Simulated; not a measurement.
# Charge state +1 of Al_i (8-fold void) in Al2O3 (R-3c)

Wanted: the geometry of Al_i (8-fold void) at charge +1 in Al2O3 (R-3c), and the states that it brings. We take a cell of 80 host atoms with 1 Al put in.

Calculated with an electronic-structure code; plane-wave PAW DFT, PBEsol; relaxation and single points of a defect supercell at fixed charge in a uniform background.

### 1. Set-up

The cell holds 81 atoms: 33 Al and 48 O. Its edges and angles: a = 10.280 Å, b = 10.280 Å, c = 10.280 Å, α = 55.3°, β = 55.3°, γ = 55.3°. It derives from Al2O3 (space group R-3c). Nearest the centre at fractional (0.495, 0.496, 0.009): Al81 at 0.00 Å, Al63 at 1.93 Å, Al12 at 1.93 Å, O47 at 1.93 Å, O10 at 1.93 Å, O59 at 1.98 Å, O28 at 1.99 Å, O75 at 2.04 Å. The cell carries charge +1.

Structure file:

```xyz
81
Lattice="4.7739 2.7562 8.6765 -4.7739 2.7562 8.6765 0.0000 -5.5124 8.6765" Properties=species:S:1:pos:R:3 pbc="T T T"
Al    0.0000    0.0000    8.4326
Al    0.0000    0.0000   11.0896
Al    0.0000    0.0000    1.9252
Al    0.0000    0.0000    4.5822
O     0.9268   -1.3781    5.4228
O     1.6569    0.1136    7.5920
O    -1.6569   -0.1136    5.4228
O     0.7301    1.4917    5.4228
O    -0.7301   -1.4917    7.5920
O    -0.9268    1.3781    7.5920
Al    0.0000   -2.7562   12.7708
Al    0.0000   -2.7562   15.4279
Al    0.0000   -2.7562    6.2634
Al    0.0000   -2.7562    8.9205
O     0.9268   -4.1343    9.7611
O     1.6569   -2.6426   11.9302
O    -1.6569   -2.8698    9.7611
O     0.7301   -1.2645    9.7611
O    -0.7301   -4.2479   11.9302
O    -0.9268   -1.3781   11.9302
Al   -2.3869    1.3781   12.7708
Al   -2.3869    1.3781   15.4279
Al   -2.3869    1.3781    6.2634
Al   -2.3869    1.3781    8.9205
O    -1.4601    0.0000    9.7611
O    -0.7301    1.4917   11.9302
O    -4.0438    1.2645    9.7611
O    -1.6569    2.8698    9.7611
O    -3.1170   -0.1136   11.9302
O    -3.3137    2.7562   11.9302
Al   -2.3869   -1.3781   17.1091
Al   -2.3869   -1.3781   19.7662
Al   -2.3869   -1.3781   10.6017
Al   -2.3869   -1.3781   13.2588
O    -1.4601   -2.7562   14.0994
O    -0.7301   -1.2645   16.2685
O    -4.0438   -1.4917   14.0994
O    -1.6569    0.1136   14.0994
O    -3.1170   -2.8698   16.2685
O    -3.3137    0.0000   16.2685
Al    2.3869    1.3781   12.7708
Al    2.3869    1.3781   15.4279
Al    2.3869    1.3781    6.2634
Al    2.3869    1.3781    8.9205
O     3.3137    0.0000    9.7611
O     4.0438    1.4917   11.9302
O     0.7301    1.2645    9.7611
O     3.1170    2.8698    9.7611
O     1.6569   -0.1136   11.9302
O     1.4601    2.7562   11.9302
Al    2.3869   -1.3781   17.1091
Al    2.3869   -1.3781   19.7662
Al    2.3869   -1.3781   10.6017
Al    2.3869   -1.3781   13.2588
O     3.3137   -2.7562   14.0994
O     4.0438   -1.2645   16.2685
O     0.7301   -1.4917   14.0994
O     3.1170    0.1136   14.0994
O     1.6569   -2.8698   16.2685
O     1.4601    0.0000   16.2685
Al    0.0000    2.7562   17.1091
Al    0.0000    2.7562   19.7662
Al    0.0000    2.7562   10.6017
Al    0.0000    2.7562   13.2588
O     0.9268    1.3781   14.0994
O     1.6569    2.8698   16.2685
O    -1.6569    2.6426   14.0994
O     0.7301    4.2479   14.0994
O    -0.7301    1.2645   16.2685
O    -0.9268    4.1343   16.2685
Al    0.0000    0.0000   21.4474
Al    0.0000    0.0000   24.1045
Al    0.0000    0.0000   14.9400
Al    0.0000    0.0000   17.5970
O     0.9268   -1.3781   18.4376
O     1.6569    0.1136   20.6068
O    -1.6569   -0.1136   18.4376
O     0.7301    1.4917   18.4376
O    -0.7301   -1.4917   20.6068
O    -0.9268    1.3781   20.6068
Al   -0.0052    2.6798    8.6765
```

The host's dielectric constants go in as inputs: (3.30, 3.30, 3.26) for the electrons alone, (9.72, 9.72, 11.81) with the ions, computed on the host (DFPT, PBEsol).

The cell's shortest repeat is 9.5 Å.

### 2. Geometry, PBEsol

Each atom starts 0.05 Å or so off its site in a random direction. Forces are taken at the zone centre alone. The cell holds 1 electron fewer than the neutral one, with a uniform background that keeps it neutral on the whole.

The input, qp1.relax/input.yaml:

```yaml
crystal:
  lattice:
    - [2.38693371, 1.37809682, 4.33826903]
    - [-2.38693371, 1.37809682, 4.33826903]
    - [0.0, -2.75619364, 4.33826903]
  atoms:
    - { symbol: Al, position: [0.64792089, 0.64792089, 0.64792089] }
    - { symbol: Al, position: [0.85207911, 0.85207911, 0.85207911] }
    - { symbol: Al, position: [0.14792089, 0.14792089, 0.14792089] }
    - { symbol: Al, position: [0.35207911, 0.35207911, 0.35207911] }
    - { symbol: O, position: [0.44414023, 0.05585977, 0.75] }
    - { symbol: O, position: [0.94414023, 0.25, 0.55585977] }
    - { symbol: O, position: [0.05585977, 0.75, 0.44414023] }
    - { symbol: O, position: [0.75, 0.44414023, 0.05585977] }
    - { symbol: O, position: [0.25, 0.55585977, 0.94414023] }
    - { symbol: O, position: [0.55585977, 0.94414023, 0.25] }
  supercell: [2, 2, 2]
  defects:
    - { interstitial: { symbol: Al, position: [0.494839, 0.495925, 0.009237] } }
total_charge: 1
basis:
  ecutwfc: 420
  xc_grid: 2
hamiltonian:
  xc: pbesol
kpoints:
  mp_grid: { grid: [1, 1, 1] }
scf:
  occupations: { method: fixed }
  max_iter: 60
output:
  forces: true
  charged_corrections: { epsilon: [3.3, 3.3, 3.26], static_epsilon: [9.72, 9.72, 11.81] }
relax:
  f_tol: 0.02
  max_steps: 80
  random_displacement: { amplitude: 0.05, seed: 1817 }
checkpoint:
  write: "../qp1.relax.run"
  compress: false
  write_wavefunctions: true
  write_every: 100000
```

Command:

```
$ dft run input.yaml --threads 4 --pin off --max-ram 6594MiB --backend cpu --events-out ev --progress --plain --runs-dir out
```

Numbers of over 12 decimals in the logs are rounded to 6 here.

The program printed:

```text
[... repeated set-up lines and file paths are left out, and long positions are rounded to six places ...]
Engine: dft, aarch64-unknown-linux-gnu
Pseudopotentials: kind: paw
Pseudopotential: Al, paw, valence charge 3, recommended cutoff 420 eV (normal), Al.paw
Pseudopotential: O, paw, valence charge 6, recommended cutoff 420 eV (normal), O.paw
Functional definition: PBEsol
  exchange = pbesol_x
  correlation = pbesol_c
Crystal: 81 atoms, lattice volume = 684.980 Å³
Basis set: ecut = 420 eV, 13367 PW (Γ), exchange–correlation on 144×144×144 points (8 copies of the dense FFT grid, shifted against one another)
Bands: 274, of which v1, the nominal top of the filled ones, is band 193 counted from 1 (192 counted from 0)
Symmetry: 1 space group operations
k-points: 1
Non-local potential: Al, projectors of the file, l = 0: 2, l = 1: 2, l = 2: 1
Non-local potential: O, projectors of the file, l = 0: 2, l = 1: 2, l = 2: 1
PAW form: soft (Blöchl's): semilocal exchange-correlation on the pseudo side does not see the compensation charge
PAW frozen core: Al, regenerated for the run's functional, and the local potential with it (the file was generated under x = pbe(κ = 0.804, μ = 0.219515), c = pbe(β = 0.066725))
PAW frozen core: O, regenerated for the run's functional, and the local potential with it (the file was generated under x = pbe(κ = 0.804, μ = 0.219515), c = pbe(β = 0.066725))
PAW one-centre angular grid: Al, 110 points (default); XC on 64 Gauss nodes
PAW one-centre angular grid: O, 110 points (default); XC on 64 Gauss nodes
Initial density: superposition of atomic densities (neutral atoms scaled as one to the charged cell's electrons: chi_scale 0, normalization atom), corrected by the library's trained network
Initial wavefunctions: pseudopotential atomic-orbital guess
Functional: x = pbesol(κ = 0.804, μ = 0.123457), c = pbesol(β = 0.046)
SCF iter   1: F=—  HF=-44351.840140 eV  |F-HF|=—  |Δ(HF+E_count)|=         —  Δρ=1.06e-2  dr2=5.90e-1  ethr=1.77e-3  ⟨swp⟩=5.0  Hψ=889  notcnv=0  defer=79
preconditioner: auto → Resta (q_TF=auto, 2.480 Å⁻¹)  ε∞=3.6  [insulator: Δε(μ)=1.347 eV  Ē_g=17.330 eV  n_scr=174 (ndim 8)  ℏωp=27.9 eV  f_vac=0.000  ε∞_Penn≈3.6]
SCF iter   2: F=—  HF=-44351.662742 eV  |F-HF|=—  |Δ(HF+E_count)|=   1.77e-1  Δρ=2.95e-3  dr2=3.73e-2  ethr=1.53e-4  ⟨swp⟩=2.0  Hψ=419  notcnv=0  defer=79
SCF iter   3: F=—  HF=-44351.658445 eV  |F-HF|=—  |Δ(HF+E_count)|=   4.30e-3  Δρ=1.28e-3  dr2=8.12e-3  ethr=9.65e-6  ⟨swp⟩=3.0  Hψ=346  notcnv=0  defer=79
SCF iter   4: F=—  HF=-44351.658470 eV  |F-HF|=—  |Δ(HF+E_count)|=   2.49e-5  Δρ=6.25e-4  dr2=3.22e-3  ethr=2.10e-6  ⟨swp⟩=2.0  Hψ=421  notcnv=0  defer=79
SCF iter   5: F=—  HF=-44351.658058 eV  |F-HF|=—  |Δ(HF+E_count)|=   4.12e-4  Δρ=2.25e-4  dr2=4.26e-4  ethr=8.34e-7  ⟨swp⟩=2.0  Hψ=391  notcnv=0  defer=79
SCF iter   6: F=—  HF=-44351.658006 eV  |F-HF|=—  |Δ(HF+E_count)|=   5.20e-5  Δρ=6.09e-5  dr2=2.31e-5  ethr=1.10e-7  ⟨swp⟩=2.0  Hψ=342  notcnv=0  defer=79
SCF iter   7: F=-44351.658005 eV  HF=-44351.658008 eV  |F-HF|=3.05e-6  |Δ(HF+E_count)|=   1.90e-6  Δρ=2.93e-5  dr2=4.47e-6  ethr=2.59e-9  ⟨swp⟩=4.0  Hψ=780  notcnv=0
SCF 1 converged in 7 iterations: F = -44351.658005 eV  dr2 = 4.47e-6
  greatest PAW one-centre occupation: 0.872 electrons in one spin orbital (limit 2), on the O atom at site 46 (counted from 0), in its partial waves of l = 0
relax step   1: F+E_penalty+E_count = -44351.65800459 eV  Δ(F+E_penalty+E_count) = +0.000e0 eV  max|allowed force component| = 1.193e1 eV/Å  Δτ_max = 0.0000 Å  (7 SCF iters, dr2 threshold 1.00e-5 eV, accepted)
[... the SCF cycles and remarks between the steps are left out from here to the last step ...]
relax step   2: F+E_penalty+E_count = -44355.83370861 eV  Δ(F+E_penalty+E_count) = -4.176e0 eV  max|allowed force component| = 5.852e0 eV/Å  Δτ_max = 0.1560 Å  (7 SCF iters, dr2 threshold 1.00e-4 eV, accepted)
relax step   3: F+E_penalty+E_count = -44358.31748600 eV  Δ(F+E_penalty+E_count) = -2.484e0 eV  max|allowed force component| = 6.959e-1 eV/Å  Δτ_max = 0.2000 Å  (6 SCF iters, dr2 threshold 1.00e-4 eV, accepted)
relax step   4: F+E_penalty+E_count = -44358.48329573 eV  Δ(F+E_penalty+E_count) = -1.658e-1 eV  max|allowed force component| = 2.221e-1 eV/Å  Δτ_max = 0.0726 Å  (5 SCF iters, dr2 threshold 3.03e-5 eV, accepted)
relax step   5: F+E_penalty+E_count = -44358.49337188 eV  Δ(F+E_penalty+E_count) = -1.008e-2 eV  max|allowed force component| = 1.860e-2 eV/Å  Δτ_max = 0.0116 Å  (5 SCF iters, dr2 threshold 3.08e-6 eV, accepted)
iter 1 solved again at ethr=1.30e-10 eV; its pass at ethr=3.10e-3 eV (dr2=5.01e-7 eV) is discarded
SCF iter   1: F=—  HF=-44358.493383 eV  |F-HF|=—  |Δ(HF+E_count)|=         —  Δρ=9.80e-6  dr2=5.03e-7  ethr=1.30e-10  ⟨swp⟩=1.0  Hψ=623  notcnv=0  defer=78
SCF iter   2: F=-44358.493372 eV  HF=-44358.493372 eV  |F-HF|=4.62e-9  |Δ(HF+E_count)|=   1.13e-5  Δρ=3.57e-6  dr2=7.96e-8  ethr=2.59e-11  ⟨swp⟩=2.0  Hψ=846  notcnv=0
SCF 6 converged in 2 iterations: F = -44358.493372 eV  dr2 = 7.96e-8
relax step   6: F+E_penalty+E_count = -44358.49337209 eV  Δ(F+E_penalty+E_count) = -2.084e-7 eV  max|allowed force component| = 1.856e-2 eV/Å  Δτ_max = 0.0000 Å  (2 SCF iters, accepted)
NSCF: frozen V_eff on 1 k-points
the band table was solved once a step of the walk had ended and its energy, with any forces and stress, was formed, with the checks that follow a solve (1423 applications of the Hamiltonian). They found nothing against the state; [...]
SCF converged after 2 iterations
Free energy (F): -44358.493372 eV
Harris-Foulkes:  -44358.493372 eV  (|F-HF|=4.62e-9)
Internal energy: -44358.493372 eV  (E = F + TS)
E sigma→0 (E₀):  -44358.493372 eV
Fermi energy:    13.608204 eV
--- Per-component energies (eV) ---
  E_band       = 544.271599
  E_kinetic    = 9472.274896
  E_local      = -15782.490439  (includes V_loc(G=0)·N_el)
  E_nonlocal   = 2626.114561
  E_hartree    = 5837.069669
  E_xc         = -4892.078694
  E_vxc        = -5577.444301  (∫ρ·V_xc dr)
  E_paw        = -22349.108341  (= ΣΔE_a)
  E_vpaw       = -1868.443840  (= ΣTr[D̂ρ^β])
  E_aug_tail   = 0.120617  (compensation charges beyond the density's cutoff)
  E_ewald      = -19272.721047
  E_core_change = 2.325407  (= ΣΔE_core)
  E_smearing   = -0.000000  (= −TS)
  E_closure    = -0.000000  (closes the sum)
  E_deformation_potential = 18.944538  (in the stress; not in F)
  Σ components = -44358.493372   (vs F -44358.493372, Δ=0.00e0)
--- Forces (eV/Å), atoms counted from 1 ---
  atom   1  Al     0.00563505    -0.00614637    -0.00091246
  atom   2  Al    -0.00175351    -0.00482917     0.00932398
  [... 7 atoms left out ...]
  atom  10  O     -0.01271933    -0.01119412    -0.00977977
  [... 1 atom left out ...]
  atom  12  Al    -0.00236487    -0.00221070     0.00696048
  [... 15 atoms left out ...]
  atom  28  O     -0.01657688     0.00386628     0.00933986
  [... 7 atoms left out ...]
  atom  36  O     -0.00544348     0.01701706    -0.01003189
  [... 10 atoms left out ...]
  atom  47  O      0.00484622    -0.01734091     0.00900031
  [... 11 atoms left out ...]
  atom  59  O      0.01855818    -0.00290673    -0.00932020
  [... 3 atoms left out ...]
  atom  63  Al    -0.00006616    -0.00107449    -0.00650264
  [... 11 atoms left out ...]
  atom  75  O      0.01264296     0.01482366     0.01020122
  [... 5 atoms left out ...]
  atom  81  Al     0.00173059    -0.00003777    -0.00050392
  max |Σ_I F_I| component: 4.48e-6 eV/Å
--- Charged-cell corrections in eV (Makov–Payne, q = +1.000 e, ε = [9.720, 9.720, 11.810]) ---
  F (periodic)     = -44358.493372  (uncorrected; the corrections below are reported, never added to it)
  E_corr1          = +0.227441  (monopole, q²α_M/2ε̄L, of the cell on which ε is isotropic)
  F Makov-Payne    = -44358.265931  (F + E_corr1; no measured alignment; for a localised charge, not one spread in a band: unchecked)
  no potential alignment in this run, which stands beside a crystal: run the host's input off dft write-host-input, and read the two finished runs by dft place-levels (neither reads a slab, a wire or a sheet, whose cell leaves a vacuum)
--- Band table (eV) ---
  k-point 0: bands = ["-11.6237", "-10.8037", "-10.5654", "-10.4178", [... 266 left out ...] "20.6252", "20.6253", "20.6827", "20.7041"]
--- Relaxed structure (6 steps of the walk, 6 accepted, 0 SCFs on fresh bases) ---
  F+E_penalty+E_count = -44358.49337209 eV   max|allowed force component| = 1.856e-2 eV/Å
  atoms:
    - { symbol: Al, position: [0.318748, 0.317894, 0.332222] }
    - { symbol: Al, position: [0.425257, 0.427001, 0.428031] }
    [... 7 atoms left out ...]
    - { symbol: O, position: [0.296168, 0.464121, 0.115623] }
    [... 1 atom left out ...]
    - { symbol: Al, position: [0.411192, 0.410600, 0.910386] }
    [... 15 atoms left out ...]
    - { symbol: O, position: [0.384759, 0.704426, 0.035732] }
    [... 7 atoms left out ...]
    - { symbol: O, position: [0.464658, 0.615810, 0.795462] }
    [... 10 atoms left out ...]
    - { symbol: O, position: [0.536452, 0.384263, 0.204204] }
    [... 11 atoms left out ...]
    - { symbol: O, position: [0.616311, 0.295672, 0.963940] }
    [... 3 atoms left out ...]
    - { symbol: Al, position: [0.589970, 0.589455, 0.089228] }
    [... 11 atoms left out ...]
    - { symbol: O, position: [0.704900, 0.535931, 0.884079] }
    [... 5 atoms left out ...]
    - { symbol: Al, position: [0.500511, 0.500054, -0.000146] }
```

Elapsed: 26 s, on 4 threads of Arm Neoverse V2, shared host; peak memory 0.94 GiB; 95 s of CPU time.

Relaxation path:

```tsv
step	energy less that of the first step (eV)	largest force component (eV/Å)
1	0.0000	11.9277
2	-4.1757	5.8520
3	-6.6595	0.6959
4	-6.8253	0.2221
5	-6.8354	0.0186
6	-6.8354	0.0186
```

The atoms that moved most (Å, from the sites as typed, ahead of the random displacement, the mean shift of all atoms taken out):

```tsv
atom	dx	dy	dz	length
Al12	0.000	-0.001	-0.402	0.402
Al63	0.000	-0.001	0.402	0.402
Al11	0.000	-0.001	-0.211	0.211
Al64	0.000	-0.001	0.211	0.211
O36	0.006	-0.146	0.004	0.146
O75	-0.123	-0.079	-0.004	0.146
O28	0.128	-0.068	-0.004	0.145
O59	-0.129	0.066	0.004	0.145
```

The largest force component ends at 0.0186 eV/Å, within the tolerance of 0.02 eV/Å. The energy fell by 6.84 eV, counted from the randomly displaced start.

Neighbours of Al81 at the end:

```tsv
atom	distance (Å)
O10	1.872
O28	1.872
O36	1.872
O47	1.872
O75	1.872
O59	1.872
Al63	2.327
Al12	2.327
```

[end of part 1 of 2]

[Logs are printed without paths, hosts, clocks, repeated set-up lines and the standing remarks that a program may print on its own settings, such as how far it seeks lower states.]

[Hosts, paths, dates, database ids (printed as entryN), source tags and the programs' standing remarks are cut or masked in the printed files.]

[A defect's name tells the site on which it was built; relaxed atoms can leave that site.]

[For some hosts the program warned that the k-mesh of the response run may be too coarse for force constants and the static dielectric constant; such warnings are not shown here.]
